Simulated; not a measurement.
# Charge state 0 of S_i (6-fold void) in CdS (P6_3mc), part 2 of 2

One charge state (0) of a self-interstitial in CdS (P6_3mc), run in a cell of 72 host atoms with 1 S put in.

Plane-wave PAW DFT, r2SCAN; relaxation and single points of a defect supercell.

So far. Step 2 (Relaxing the atoms, r2SCAN): Among the atoms that came to bonding distance: S60–S73 2.09 Å (from 2.72).

### Step 3. Single point on the relaxed structure

Level of this step: plane-wave PAW DFT, r2SCAN; single point of a neutral defect supercell on the structure relaxed with r2SCAN; PAW set soft_1.

Defect states can disperse in a cell of this size, so the energy is taken again at a 2×2×2 shifted mesh, on the relaxed structure. This run also reports how far each state near the gap is spread.

The sampling is now a 2×2×2 shifted mesh.

q0.point/input.yaml

```yaml
crystal:
  checkpoint: "../q0.relax.run"
  host: checkpoint
basis:
  ecutwfc: 500
  xc_grid: 2
hamiltonian:
  xc: r2scan
  pseudopotentials: { kind: paw, paw: { folder: soft_1 } }
kpoints:
  mp_grid: { grid: [2, 2, 2], shift: [0.5, 0.5, 0.5] }
scf:
  occupations: { method: fermi_dirac, width: 0.01 }
  max_iter: 100
output:
  forces: true
  eigenvalues: true
  charged_corrections:
    epsilon: [6.29, 6.29, 6.38]
    static_epsilon: [9.82, 9.82, 10.49]
    defect_position: [0.666667, 0.666667, 0.09425]
  eigenstates: { localisation: true }
  populations: true
  band_densities: [{ bands: [v1, v1] }, { bands: [c1, c1] }]
  write_density: true
  write_potential: true
  volumetric_format: npy
  elf: true
checkpoint:
  read: "../q0.relax.run"
  write: "../q0.point.run"
  compress: false
  write_wavefunctions: false
  write_every: 100000
```

Launch:

```bash
dft run input.yaml --threads 5 --pin off --max-ram 37683MiB --backend cuda --events-out ev --progress --plain --runs-dir out
```

Numbers of over 12 decimals in the logs are rounded to 6 here.

What it wrote:

```text
[...]
crystal.checkpoint: the structure is that of <dir>, a `relax` run, at its step 13: its result, under r2scan at a charge of 0 e; 73 atoms read, 0 with a starting moment; crystal.structure_sha256 for this input is
[...]
GPU FFT provider: cuFFT
GPU libraries: cuBLAS 13.8.2, cuFFT 12.4.0, cuSOLVER 12.3.4
Crystal: 73 atoms, lattice volume = 1829.072 Å³
Basis set: ecut = 500 eV, 46549 PW (Γ), exchange–correlation on 192×192×200 points (8 copies of the dense FFT grid, shifted against one another)
Bands: 566, of which v1, the nominal top of the filled ones, is band 471 counted from 1 (470 counted from 0)
Symmetry: 1 space group operations
[...]
k-points: 4 of 8 (time reversal used)
[...]
GPU buffer pool allocated for 921600 grid points (all kernels)
[...]
SCF iter   6: F=-331228.588903 eV  HF=-331228.588903 eV  |F-HF|=4.07e-10  |Δ(HF+E_count)|=   1.55e-7  Δρ=2.12e-6  dr2=9.66e-8  dr2_τ=6.66e-9  ethr=1.06e-11  ⟨swp⟩=14.0  Hψ=21798  notcnv=0
SCF 1 converged in 6 iterations: F = -331228.588903 eV  dr2 = 9.66e-8
[...]
SCF converged after 6 iterations
Free energy (F): -331228.588903 eV
[...]
Internal energy: -331228.588903 eV  (E = F + TS)
E sigma→0 (E₀):  -331228.588903 eV
Fermi energy:    7.803723 eV
[...]
--- Forces (eV/Å), atoms counted from 1 ---
  atom   1  Cd     0.00937497    -0.01015950    -0.00381566
  atom   2  Cd     0.01584960    -0.00912606     0.01560343
  [... 31 atoms left out ...]
  atom  34  Cd     0.01661813     0.00007343     0.01881446
  [... 1 atom left out ...]
  atom  36  S      0.02846027    -0.00418983    -0.01370347
  [... 2 atoms left out ...]
  atom  39  S     -0.00488570     0.00860459    -0.00649928
  [... 1 atom left out ...]
  atom  41  Cd    -0.01194781     0.01466822     0.01544737
  [... 5 atoms left out ...]
  atom  47  S     -0.01025260     0.00119612    -0.01808733
  [... 10 atoms left out ...]
  atom  58  Cd     0.02020670    -0.01195793     0.00572157
  [... 6 atoms left out ...]
  atom  65  Cd    -0.00035678     0.01832515    -0.00251660
  atom  66  Cd     0.02825447    -0.01669425     0.01503448
  [... 1 atom left out ...]
  atom  68  S      0.00948593    -0.01461749    -0.01576995
  [... 4 atoms left out ...]
  atom  73  S      0.04069857    -0.03021846     0.02805205
  max |Σ_I F_I| component: 2.03e-3 eV/Å
--- Band table (eV) ---
[...]
[... further k-points left out ...]
--- Löwdin populations: 73 sites ---
  site symbol       q [e]
     0     Cd     18.7012
     1     Cd     18.7009
  [... 31 atoms left out ...]
    33     Cd     18.6993
  [... 1 atom left out ...]
    35      S      7.0876
  [... 2 atoms left out ...]
    38      S      7.1050
  [... 1 atom left out ...]
    40     Cd     18.6979
  [... 5 atoms left out ...]
    46      S      7.1139
  [... 10 atoms left out ...]
    57     Cd     18.6943
  [... 6 atoms left out ...]
    64     Cd     18.7051
    65     Cd     18.6994
  [... 1 atom left out ...]
    67      S      7.1086
  [... 4 atoms left out ...]
    72      S      6.5942
  spilling = 0.007124 (of n_electrons = 942.000000)
--- Band densities, each state counted as filled ---
  window                                       electrons  max residual (eV)  cut levels
  bands: [v1, v1]                               2.000000            9.9e-10           0
  bands: [c1, c1]                               2.000000             1.1e-4           0
```

Elapsed: 18 s, on 1 × NVIDIA H100 80GB HBM3 with 5 threads of AMD EPYC 7R13 (Zen 3), shared host; peak memory 4.4 GiB.

Under r2SCAN at a 2×2×2 shifted mesh the largest force component on this structure is 0.07 eV/Å.

States next to the filling edge at the first k-point, on the run's own zero (eigenstates.tsv). The participation number counts the atoms that a state is spread over, of 73; bands count from 0.

```csv
spin,band,energy (eV),occupation,participation,largest share on,share
both,465,6.007,2.00,43.2,S43,0.04
both,466,6.020,2.00,47.7,S71,0.04
both,467,6.160,2.00,49.5,S28,0.03
both,468,6.194,2.00,48.4,S47,0.04
both,469,6.664,2.00,5.9,S60,0.31
both,470,6.940,2.00,4.7,S73,0.36
both,471,9.117,0.00,71.8,Cd65,0.02
both,472,9.639,0.00,66.4,S60,0.03
both,473,9.703,0.00,69.5,Cd62,0.03
both,474,9.941,0.00,70.1,S73,0.02
both,475,10.196,0.00,44.8,S73,0.08
```

Under r2SCAN at the first k-point of a 2×2×2 shifted mesh, the highest filled state is spread over 5 of 73 atoms, and the lowest empty one, 2.18 eV above it, is spread over 72 of 73 atoms.

Löwdin populations of the atoms near the centre, and their excess over far atoms of the same element, which can also hold differences between inequivalent host sites (the log counts sites from 0):

```csv
atom,distance from the centre (Å),electrons,excess
S73,1.57,6.594,-0.520
Cd34,2.67,18.699,-0.001
S36,2.79,7.088,-0.027
S68,2.80,7.109,-0.006
Cd66,2.83,18.699,-0.001
Cd58,2.83,18.694,-0.006
Cd41,3.10,18.698,-0.002
S47,3.19,7.114,0.000
```

Smooth density of the highest filled band in the ac plane at fractional y = 0.667, through the centre.

Values in Å⁻³, 13 rows by 16 columns, each cell a mean:
```
0.00 0.00 0.00 0.00 0.00 0.00 0.00 0.00 0.00 0.00 0.00 0.00 0.00 0.00 0.00 0.00
0.00 0.00 0.00 0.00 0.00 0.00 0.00 0.00 0.00 0.00 0.00 0.00 0.00 0.00 0.00 0.00
0.00 0.00 0.00 0.00 0.00 0.00 0.00 0.00 0.00 0.00 0.00 0.00 0.00 0.00 0.00 0.00
0.00 0.00 0.00 0.00 0.00 0.00 0.00 0.00 0.00 0.00 0.00 0.00 0.00 0.00 0.00 0.00
0.00 0.00 0.00 0.00 0.00 0.00 0.00 0.00 0.00 0.00 0.00 0.00 0.00 0.00 0.00 0.00
0.00 0.00 0.00 0.00 0.00 0.00 0.00 0.00 0.00 0.00 0.00 0.00 0.00 0.00 0.00 0.00
0.00 0.00 0.00 0.00 0.00 0.00 0.00 0.00 0.00 0.00 0.00 0.00 0.00 0.00 0.00 0.00
0.00 0.00 0.00 0.00 0.00 0.00 0.00 0.00 0.00 0.00 0.00 0.00 0.00 0.00 0.00 0.00
0.00 0.00 0.00 0.00 0.00 0.00 0.00 0.00 0.00 0.00 0.00 0.00 0.00 0.00 0.00 0.00
0.00 0.00 0.00 0.00 0.00 0.00 0.00 0.00 0.00 0.00 0.00 0.01 0.01 0.00 0.00 0.00
0.00 0.00 0.00 0.00 0.00 0.00 0.00 0.00 0.00 0.00 0.02 0.10 0.06 0.04 0.01 0.00
0.00 0.00 0.00 0.00 0.00 0.00 0.00 0.00 0.00 0.00 0.01 0.03 0.09 0.13 0.02 0.00
0.00 0.00 0.00 0.00 0.00 0.00 0.00 0.00 0.00 0.00 0.00 0.00 0.02 0.02 0.01 0.00
```
Columns run along a (12.5 Å), rows up along c (13.5 Å).

Smooth density of the lowest empty band in the ac plane at fractional y = 0.667, through the centre.

Values in units of 1e-3 Å⁻³, 13 rows by 16 columns, each cell a mean:
```
0.6 0.5 0.4 0.5 0.6 0.6 0.5 0.4 0.4 0.5 0.6 0.7 0.7 0.6 0.9 0.8
0.6 0.5 0.4 0.5 0.6 0.6 0.5 0.4 0.4 0.5 0.6 0.7 0.7 0.7 0.8 0.7
1.0 1.1 1.1 1.1 1.1 1.1 1.1 1.1 1.1 1.1 1.0 1.0 1.1 1.0 1.0 1.0
0.8 0.6 0.4 0.5 0.6 0.7 0.7 0.5 0.5 0.6 0.8 0.8 0.6 0.4 0.5 0.7
0.6 0.4 0.3 0.3 0.4 0.5 0.4 0.3 0.3 0.4 0.6 0.6 0.4 0.4 0.4 0.5
1.1 1.1 1.1 1.2 1.2 1.1 1.1 1.0 0.9 1.0 1.1 1.2 1.3 1.3 1.3 1.1
1.0 0.9 0.7 0.9 1.1 1.1 1.0 0.7 0.6 0.9 1.0 1.1 1.1 1.0 1.2 1.1
0.6 0.4 0.3 0.3 0.5 0.6 0.4 0.4 0.3 0.4 0.6 0.5 0.4 0.4 0.4 0.6
1.0 0.9 0.9 0.9 0.9 0.8 0.8 0.8 0.9 0.9 0.8 0.7 0.8 0.9 1.0 1.0
1.1 1.1 0.9 1.0 1.0 1.0 1.1 1.2 1.1 1.0 0.7 0.6 0.8 1.0 1.3 1.2
0.5 0.4 0.4 0.4 0.5 0.6 0.5 0.4 0.4 0.3 0.2 0.6 1.6 0.9 0.3 0.5
0.6 0.7 0.7 0.8 0.7 0.7 0.8 0.8 0.7 0.5 0.3 1.3 2.7 0.8 0.2 0.5
1.0 1.3 1.3 1.4 1.3 1.1 1.1 1.2 1.2 1.1 0.6 0.5 0.4 0.4 0.8 0.9
```
Columns run along a (12.5 Å), rows up along c (13.5 Å).

ELF in the ac plane at fractional y = 0.667, through the centre. It is the smooth field of the valence electrons, not physical close to the nuclei.

Values, 13 rows by 16 columns, each cell a mean:
```
0.03 0.20 0.35 0.32 0.10 0.02 0.14 0.40 0.42 0.21 0.02 0.06 0.15 0.17 0.14 0.04
0.01 0.14 0.35 0.28 0.06 0.01 0.08 0.33 0.38 0.13 0.01 0.03 0.14 0.19 0.13 0.02
0.01 0.07 0.11 0.10 0.04 0.01 0.05 0.10 0.11 0.06 0.01 0.02 0.08 0.10 0.07 0.02
0.03 0.24 0.39 0.35 0.12 0.02 0.15 0.36 0.36 0.19 0.02 0.08 0.32 0.38 0.28 0.05
0.02 0.24 0.55 0.46 0.11 0.01 0.15 0.51 0.55 0.21 0.02 0.07 0.40 0.58 0.34 0.04
0.01 0.07 0.12 0.11 0.04 0.01 0.05 0.12 0.12 0.05 0.01 0.02 0.09 0.12 0.08 0.02
0.03 0.15 0.21 0.20 0.09 0.02 0.11 0.20 0.22 0.14 0.02 0.06 0.20 0.23 0.19 0.04
0.02 0.26 0.56 0.47 0.11 0.01 0.15 0.51 0.56 0.23 0.02 0.07 0.41 0.58 0.36 0.04
0.01 0.07 0.17 0.14 0.03 0.01 0.04 0.16 0.18 0.07 0.01 0.02 0.12 0.20 0.11 0.01
0.02 0.12 0.16 0.15 0.07 0.01 0.07 0.14 0.14 0.10 0.03 0.23 0.30 0.18 0.09 0.02
0.03 0.28 0.54 0.45 0.12 0.01 0.12 0.36 0.37 0.15 0.22 0.80 0.78 0.76 0.27 0.02
0.01 0.12 0.29 0.22 0.04 0.01 0.04 0.18 0.20 0.06 0.26 0.79 0.73 0.82 0.35 0.01
0.02 0.09 0.12 0.12 0.05 0.01 0.06 0.12 0.13 0.08 0.03 0.20 0.30 0.21 0.10 0.02
```
Columns run along a (12.5 Å), rows up along c (13.5 Å).

From the caveats of place-levels on the r2SCAN run of this state at a 2×2×2 shifted mesh, each cut to its opening words:

- charge 0: its displacements don't fall off away from the defect: farther atoms stand 0.035 Å off the host's places

### Step 4. Summary of results

```
charge                                                                 : 0
total moment                                                           : none, the run has no spin polarisation
energy gained in the first finished relaxation of this state as set up : 3.29 eV, from the start as set up
largest displacement from the places given at the start                : 1.57 Å
neighbours of S73                                                      : S 2.09, Cd 2.49, Cd 2.56, Cd 3.14, S 3.31, S 3.58 Å
highest filled state at the first k-point                              : spread over 5 of 73 atoms
lowest empty state at the first k-point                                : 2.18 eV above it, spread over 72 of 73 atoms
```

In words: At charge 0 the cell relaxes by 3.29 eV from its start (a figure that depends in part on that start) in its first finished relaxation; after the last one (r2SCAN) atoms stand up to 1.57 Å from the places given at the start; at the first k-point the highest filled state is spread over 5 of 73 atoms and the lowest empty one lies 2.18 eV above it. place-levels (r2SCAN) holds charge 0 at 0 μB, and puts (+1/0) at 0.29 eV and (0/−1) at 2.44 eV (no change of the lowest state) above the valence top, with a gap of 1.63 eV. The energy fell by 3.287 eV from the randomly displaced start; against the sites as typed, S73 ends farthest off, by 1.57 Å, once the mean shift is taken out. S73 ends 1.57 Å from where it was put, so the defect's name tells the start alone. Limits: r2SCAN makes the gap too small and tends to spread out bound carriers; spin–orbit coupling, which can matter with heavy atoms, is left out.

[Logs are printed without paths, hosts, clocks, repeated set-up lines and the standing remarks that a program may print on its own settings, such as how far it seeks lower states.]

[Hosts, paths, dates, database ids (printed as entryN), source tags and the programs' standing remarks are cut or masked in the printed files.]

[A defect's name tells the site on which it was built; relaxed atoms can leave that site.]

[For some hosts the program warned that the k-mesh of the response run may be too coarse for force constants and the static dielectric constant; such warnings are not shown here.]
